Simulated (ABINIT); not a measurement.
An input for ABINIT 10.8.3.22 (patched build) (K2LiAlH6 (Fm-3m)):

```
acell 3*1.0 Angstrom
rprim 
  -0.000000000000 3.880349530400 3.880349530400
  3.880349530400 0.000000000000 3.880349530400
  3.880349530400 3.880349530400 0.000000000000
ntypat 4
znucl 19 3 13 1
natom 10
typat 1 1 2 3 4 4 4 4 4 4
xred 
  0.750000000000 0.750000000000 0.750000000000
  0.250000000000 0.250000000000 0.250000000000
  0.500000000000 0.500000000000 0.500000000000
  0.000000000000 -0.000000000000 -0.000000000000
  0.772107360000 0.227892640000 0.227892640000
  0.772107360000 0.227892640000 0.772107360000
  0.227892640000 0.772107360000 0.772107360000
  0.227892640000 0.772107360000 0.227892640000
  0.227892640000 0.227892640000 0.772107360000
  0.772107360000 0.772107360000 0.227892640000
pp_dirpath "pseudos"
pseudos "K.upf, Li.upf, Al.upf, H.upf"
ecut 33
ngkpt 2 2 2
nshiftk 1
shiftk 0 0 0
kptopt 1
chksymbreak 0
istwfk *1
occopt 1
irdwfk 1
optdriver 4
nband 54
gwcalctyp 0
ecutsigx 33
symsigma 0
nkptgw 2
kptgw 
  0.5000000000 0.5000000000 0.0000000000
  0.0000000000 0.0000000000 0.0000000000
bdgw 
  14 18
  14 19
ecuteps 3.2
irdscr 1
ppmodel 1
indata_prefix "in"
outdata_prefix "out"
tmpdata_prefix "tmp"
```

```sh
abinit run.abi > log
```

Q: How long will it take on 1 MPI rank of Arm Neoverse V1, shared host, and how much memory?

It took 16 s; on shared hardware allow 8.1 s to 32 s. Peak host memory was 0.3 GiB.

[Paths, hosts, dates, memory and timing lines, banners, echoed tables and standing remarks are left out of the program output.]

[Logs are printed without paths, hosts, clocks, repeated set-up lines and the standing remarks that a program may print on its own settings, such as how far it seeks lower states.]

[Runs of the session that timed out or met a known fault of the program may be left out.]

[Hosts, paths, dates, database ids (printed as entryN), source tags and the programs' standing remarks are cut or masked in the printed files.]

[G0W0 gaps are taken among the corrected bands and points alone; a level outside them can change the order at an edge.]

[Where the unnamed code stands beside ABINIT at settings called matched, ABINIT's density can come from a denser mesh and the files from another edition; pairs whose starting gaps differed by over 0.03 eV were left out, so agreement reads better than it is.]
